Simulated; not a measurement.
# GaN (P6_3mc): Ge_Ga, q = 0, part 2 of 2

Aim: the structure, spin and electronic states of Ge_Ga in GaN (P6_3mc) with charge 0. The model is a cell of 72 host atoms with 1 Ga taken out and 1 Ge put in.

Plane-wave PAW DFT, r2SCAN; relaxation and single points of a defect supercell.

So far: The starting structure; Relaxation, r2SCAN.

**3. Levels and charges at this geometry**

Level of this step: plane-wave PAW DFT, r2SCAN; single point of a neutral defect supercell on the structure relaxed with r2SCAN; PAW set soft_1.

Defect states can disperse in a cell of this size, so the energy is taken again at a 2×2×2 shifted mesh, on the relaxed structure. This run also reports how far each state near the gap is spread, and the spin density at the nuclei.

The sampling is now a 2×2×2 shifted mesh.

The input, q0_M1.point/input.yaml:

```yaml
crystal:
  checkpoint: "../q0_M1.relax.run"
  host: checkpoint
basis:
  ecutwfc: 500
  xc_grid: 2
hamiltonian:
  xc: r2scan
  pseudopotentials: { kind: paw, paw: { folder: soft_1 } }
kpoints:
  mp_grid: { grid: [2, 2, 2], shift: [0.5, 0.5, 0.5] }
magnetization:
  spin_polarized: true
  initial_magnetization: 1
  spin_locking: { lock_magnetization: hard }
scf:
  occupations: { method: fermi_dirac, width: 0.01 }
  max_iter: 60
output:
  forces: true
  eigenvalues: true
  charged_corrections:
    epsilon: [5.83, 5.83, 6.02]
    static_epsilon: [10.1, 10.1, 11.19]
    defect_position: [0.444444, 0.555556, 0.499553]
  eigenstates: { localisation: true }
  populations: true
  efg: {}
checkpoint:
  read: "../q0_M1.relax.run"
  write: "../q0_M1.point.run"
  compress: false
  write_wavefunctions: false
  write_every: 100000
```

On the command line:

```
$ dft run input.yaml --threads 4 --pin off --max-ram 15073MiB --backend cpu --events-out ev --progress --plain --runs-dir out
```

Numbers of over 12 decimals in the logs are rounded to 6 here.

Output:

```text
[...]
crystal.checkpoint: the structure is that of <dir>, a `relax` run, at its step 6: its result, under r2scan at a charge of 0 e; 72 atoms read, 0 with a starting moment; crystal.structure_sha256 for this input is
[...]
Crystal: 72 atoms, lattice volume = 818.845 Å³
Basis set: ecut = 500 eV, 20899 PW (Γ), exchange–correlation on 144×144×160 points (8 copies of the dense FFT grid, shifted against one another)
Bands: 397, of which v1, the nominal top of the filled ones, is band 325 counted from 1 (324 counted from 0)
Symmetry: 1 space group operations
[...]
k-points: 4 of 8 (time reversal used)
[...]
Stability of the state it starts from, as read at its close in the collinear treatment: not read, because the mixer in use, unlike msr1, does not test its closes by its own steps (another_mixer); its run was given moments
Starting moments: Σ|m| = 1 μB on 72 of 72 sites; this step starts from the density that it was given
[...]
SCF iter  10: F=-150860.032155 eV  HF=-150860.032155 eV  |F-HF|=7.71e-9  |Δ(HF+E_count)|=   2.69e-8  Δρ=1.26e-6 (↑1.24e-6 ↓1.26e-6)  dr2=2.58e-8  dr2_τ=1.65e-10  dr2_m=3.62e-10  M=1.000 μB ∫|m|=1.091 μB  ethr=1.14e-11  ⟨swp⟩=3.0  Hψ=7685  notcnv=0
SCF 1 converged in 10 iterations: F = -150860.032155 eV  dr2 = 2.58e-8
[...]
this state was not tested for a lower state beside it, because the mixer in use, unlike msr1, does not test its closes by its own steps (another_mixer; see scf.mixing.algorithm and scf.lower_state_search)
SCF converged after 10 iterations
Magnetization: 1.0000 μB (325.0000 up, 324.0000 down)
Absolute magnetization: 1.0437 μB (∫|ρ↑−ρ↓|, with the PAW one-centre terms)
[...]
Per-site moments (μB) at R_I (Å): [(0.00136602, 0.800987), (0.00225563, 0.799314), (0.014113, 0.799314), [... 69 left out ...]
Free energy (F): -150860.032155 eV
[...]
Internal energy: -150860.032155 eV  (E = F + TS)
E sigma→0 (E₀):  -150860.032155 eV
Fermi energy:    12.958312 (↑ 13.557951, ↓ 11.043217) eV
[...]
--- Forces (eV/Å), atoms counted from 1 ---
  atom   1  Ga    -0.01773124     0.00099578     0.00261219
  atom   2  Ga     0.00129865    -0.00852060     0.00247624
  [... 8 atoms left out ...]
  atom  11  N      0.04186266     0.02145003     0.00834370
  [... 1 atom left out ...]
  atom  13  Ga    -0.03986030    -0.01358758     0.00638071
  [... 12 atoms left out ...]
  atom  26  Ga     0.00567919    -0.03015952     0.01322341
  [... 6 atoms left out ...]
  atom  33  Ga    -0.01441038     0.01304445    -0.01537388
  atom  34  Ge    -0.00297465    -0.00579753    -0.00738994
  atom  35  N     -0.07068533     0.04358315     0.02576650
  [... 1 atom left out ...]
  atom  37  Ga     0.00834361    -0.00116477     0.01474673
  [... 2 atoms left out ...]
  atom  40  N      0.02381199    -0.00052876    -0.08112628
  [... 2 atoms left out ...]
  atom  43  N      0.00989982    -0.06133624     0.02676155
  [... 14 atoms left out ...]
  atom  58  Ga     0.04264051     0.01616984     0.00959749
  [... 14 atoms left out ...]
  max |Σ_I F_I| component: 1.05e-2 eV/Å
--- PAW observables at the nuclei: V_zz in 10²¹ V/m², potentials from the cell's mean, atoms counted from 1 ---
  [... 20 lines on atoms farther from the defect left out ...]
  atom  11  N  V_zz =    +2.466981   η = 0.0180   by run symmetry: allowed
            electrostatic potential = -517.523955 V   contact ρ = 1413.257789 e/Å³   contact ρ_s (e/Å³): all electrons +0.924414, valence +0.907108
  [... 2 lines on atoms farther from the defect left out ...]
  atom  13  Ga V_zz =    +2.742372   η = 0.2592   by run symmetry: allowed
[...]
atom  26  Ga V_zz =    +2.731851   η = 0.2722   by run symmetry: allowed
[...]
atom  33  Ga V_zz =    +3.686174   η = 0.1484   by run symmetry: allowed
[...]
atom  34  Ge V_zz =    +0.530627   η = 0.3954   by run symmetry: allowed
[...]
atom  35  N  V_zz =    +2.565475   η = 0.0187   by run symmetry: allowed
[...]
atom  37  Ga V_zz =    +2.915185   η = 0.2895   by run symmetry: allowed
[...]
atom  40  N  V_zz =    +2.665355   η = 0.0280   by run symmetry: allowed
[...]
atom  43  N  V_zz =    +2.479078   η = 0.0167   by run symmetry: allowed
[...]
atom  58  Ga V_zz =    +2.683794   η = 0.2748   by run symmetry: allowed
[...]
--- Band table (eV; the first three rows and the last of 8) ---
[...]
[... further k-points left out ...]
--- Löwdin populations: 72 sites ---
  site symbol       q [e]    m [muB]
     0     Ga     12.1557     0.0078
     1     Ga     12.1618     0.0123
  [... 8 atoms left out ...]
    10      N      5.7922     0.0272
  [... 1 atom left out ...]
    12     Ga     12.1610     0.0114
  [... 12 atoms left out ...]
    25     Ga     12.1626     0.0133
  [... 6 atoms left out ...]
    32     Ga     12.1616     0.0117
    33     Ge     12.8445     0.0243
    34      N      5.7925     0.0291
  [... 1 atom left out ...]
    36     Ga     12.1612     0.0113
  [... 2 atoms left out ...]
    39      N      5.7956     0.0267
  [... 2 atoms left out ...]
    42      N      5.7922     0.0275
  [... 14 atoms left out ...]
    57     Ga     12.1627     0.0133
  [... 14 atoms left out ...]
  spilling = 0.001792 (of n_electrons = 649.000000)
```

Elapsed: 5.4 min, on 4 threads of Arm Neoverse V2, shared host; peak memory 8.1 GiB; 21 min of CPU time.

Under r2SCAN at a 2×2×2 shifted mesh the largest force component on this structure is 0.08 eV/Å.

States next to the filling edge at the first k-point, on the run's own zero (eigenstates.tsv). The participation number counts the atoms that a state is spread over, of 72; bands count from 0.

| spin | band | energy (eV) | occupation | participation | largest share on | share |
| --- | --- | --- | --- | --- | --- | --- |
| down | 318 | 8.836 | 1.00 | 36.9 | N15 | 0.05 |
| down | 319 | 8.896 | 1.00 | 40.9 | N39 | 0.05 |
| down | 320 | 8.906 | 1.00 | 46.0 | N47 | 0.04 |
| down | 321 | 8.957 | 1.00 | 41.5 | N63 | 0.04 |
| down | 322 | 9.163 | 1.00 | 45.7 | N55 | 0.03 |
| down | 323 | 9.216 | 1.00 | 43.8 | N55 | 0.04 |
| down | 324 | 13.298 | 0.00 | 64.8 | Ge34 | 0.03 |
| down | 325 | 14.025 | 0.00 | 46.7 | Ge34 | 0.07 |
| down | 326 | 14.152 | 0.00 | 60.5 | N27 | 0.03 |
| down | 327 | 14.314 | 0.00 | 57.7 | Ge34 | 0.04 |
| down | 328 | 14.378 | 0.00 | 65.2 | Ge34 | 0.03 |
| up | 319 | 8.869 | 1.00 | 40.8 | N39 | 0.05 |
| up | 320 | 8.879 | 1.00 | 45.8 | N47 | 0.04 |
| up | 321 | 8.931 | 1.00 | 41.4 | N63 | 0.04 |
| up | 322 | 9.136 | 1.00 | 45.5 | N55 | 0.03 |
| up | 323 | 9.190 | 1.00 | 43.6 | N55 | 0.04 |
| up | 324 | 13.235 | 1.00 | 63.2 | Ge34 | 0.03 |
| up | 325 | 13.957 | 0.00 | 45.3 | Ge34 | 0.07 |
| up | 326 | 14.100 | 0.00 | 60.3 | N27 | 0.03 |
| up | 327 | 14.266 | 0.00 | 56.5 | Ge34 | 0.04 |
| up | 328 | 14.335 | 0.00 | 64.5 | Ge34 | 0.04 |
| up | 329 | 14.445 | 0.00 | 66.2 | N68 | 0.02 |

Löwdin populations of the atoms near the centre, and their excess over far atoms of the same element, which can also hold differences between inequivalent host sites (the log counts sites from 0):

```csv
atom,distance from the centre (Å),electrons,excess
Ge34,0.01,12.844,-
N35,1.89,5.793,-0.028
N11,1.89,5.792,-0.028
N43,1.90,5.792,-0.028
N40,1.90,5.796,-0.025
Ga37,3.19,12.161,0.004
Ga26,3.19,12.163,0.005
Ga58,3.19,12.163,0.006
```

The atoms' spheres hold 0.61 of the 1 μB, none over 0.03 μB.

Contact couplings A = (2/3) μ0 ge μB gN μN ρs / (2S h), for each element's most abundant magnetic isotope:

| atom | isotope | distance from the centre (Å) | contact spin density (e/Å³) | A (MHz) |
| --- | --- | --- | --- | --- |
| Ga26 | 69Ga | 3.19 | 0.896 | 142.8 |
| Ga42 | 69Ga | 3.20 | 0.893 | 142.3 |
| Ga58 | 69Ga | 3.19 | 0.891 | 142.1 |
| Ga10 | 69Ga | 3.20 | 0.887 | 141.4 |
| Ga66 | 69Ga | 3.20 | 0.791 | 126.1 |
| Ga2 | 69Ga | 3.19 | 0.790 | 125.9 |
| Ga33 | 69Ga | 3.19 | 0.739 | 117.8 |
| Ga37 | 69Ga | 3.19 | 0.726 | 115.7 |
| Ga13 | 69Ga | 3.19 | 0.719 | 114.6 |
| Ga45 | 69Ga | 3.19 | 0.714 | 113.9 |

**4. Results**

```
charge                                                                 : 0
total moment                                                           : 1.00 μB, locked in the input
energy gained in the first finished relaxation of this state as set up : 1.75 eV, from the randomly displaced start
largest displacement from the ideal sites                              : 0.06 Å
neighbours of Ge34                                                     : N 1.89, N 1.89, N 1.89, N 1.90, Ga 3.19, Ga 3.19, Ga 3.19, Ga 3.19, Ga 3.19, Ga 3.19, Ga 3.19, Ga 3.20, Ga 3.20, Ga 3.20 Å
move of Ge34 off its site                                              : 0.00 Å
states at the filling edge                                             : highest filled above lowest empty
```

**Reading.** At charge 0 the cell relaxes by 1.75 eV from its start (a figure that depends in part on that start) in its first finished relaxation; after the last one (r2SCAN) atoms stand up to 0.06 Å from the ideal sites. The energy fell by 1.754 eV from the randomly displaced start; against the sites as typed, N11 ends farthest off, by 0.06 Å, once the mean shift is taken out. Under r2SCAN at a 2×2×2 shifted mesh, the highest filled level lies above the lowest empty one, over k-points or spin channels, under a smearing of 0.01 eV. Under r2SCAN the spin or a carrier reads as spread out; as far as it is, those hyperfine couplings shrink as the cell grows and aren't those of a centre alone. Keep in mind: r2SCAN makes the gap too small and tends to spread out bound carriers.

[Logs are printed without paths, hosts, clocks, repeated set-up lines and the standing remarks that a program may print on its own settings, such as how far it seeks lower states.]

[Hosts, paths, dates, database ids (printed as entryN), source tags and the programs' standing remarks are cut or masked in the printed files.]

[A defect's name tells the site on which it was built; relaxed atoms can leave that site.]

[For some hosts the program warned that the k-mesh of the response run may be too coarse for force constants and the static dielectric constant; such warnings are not shown here.]
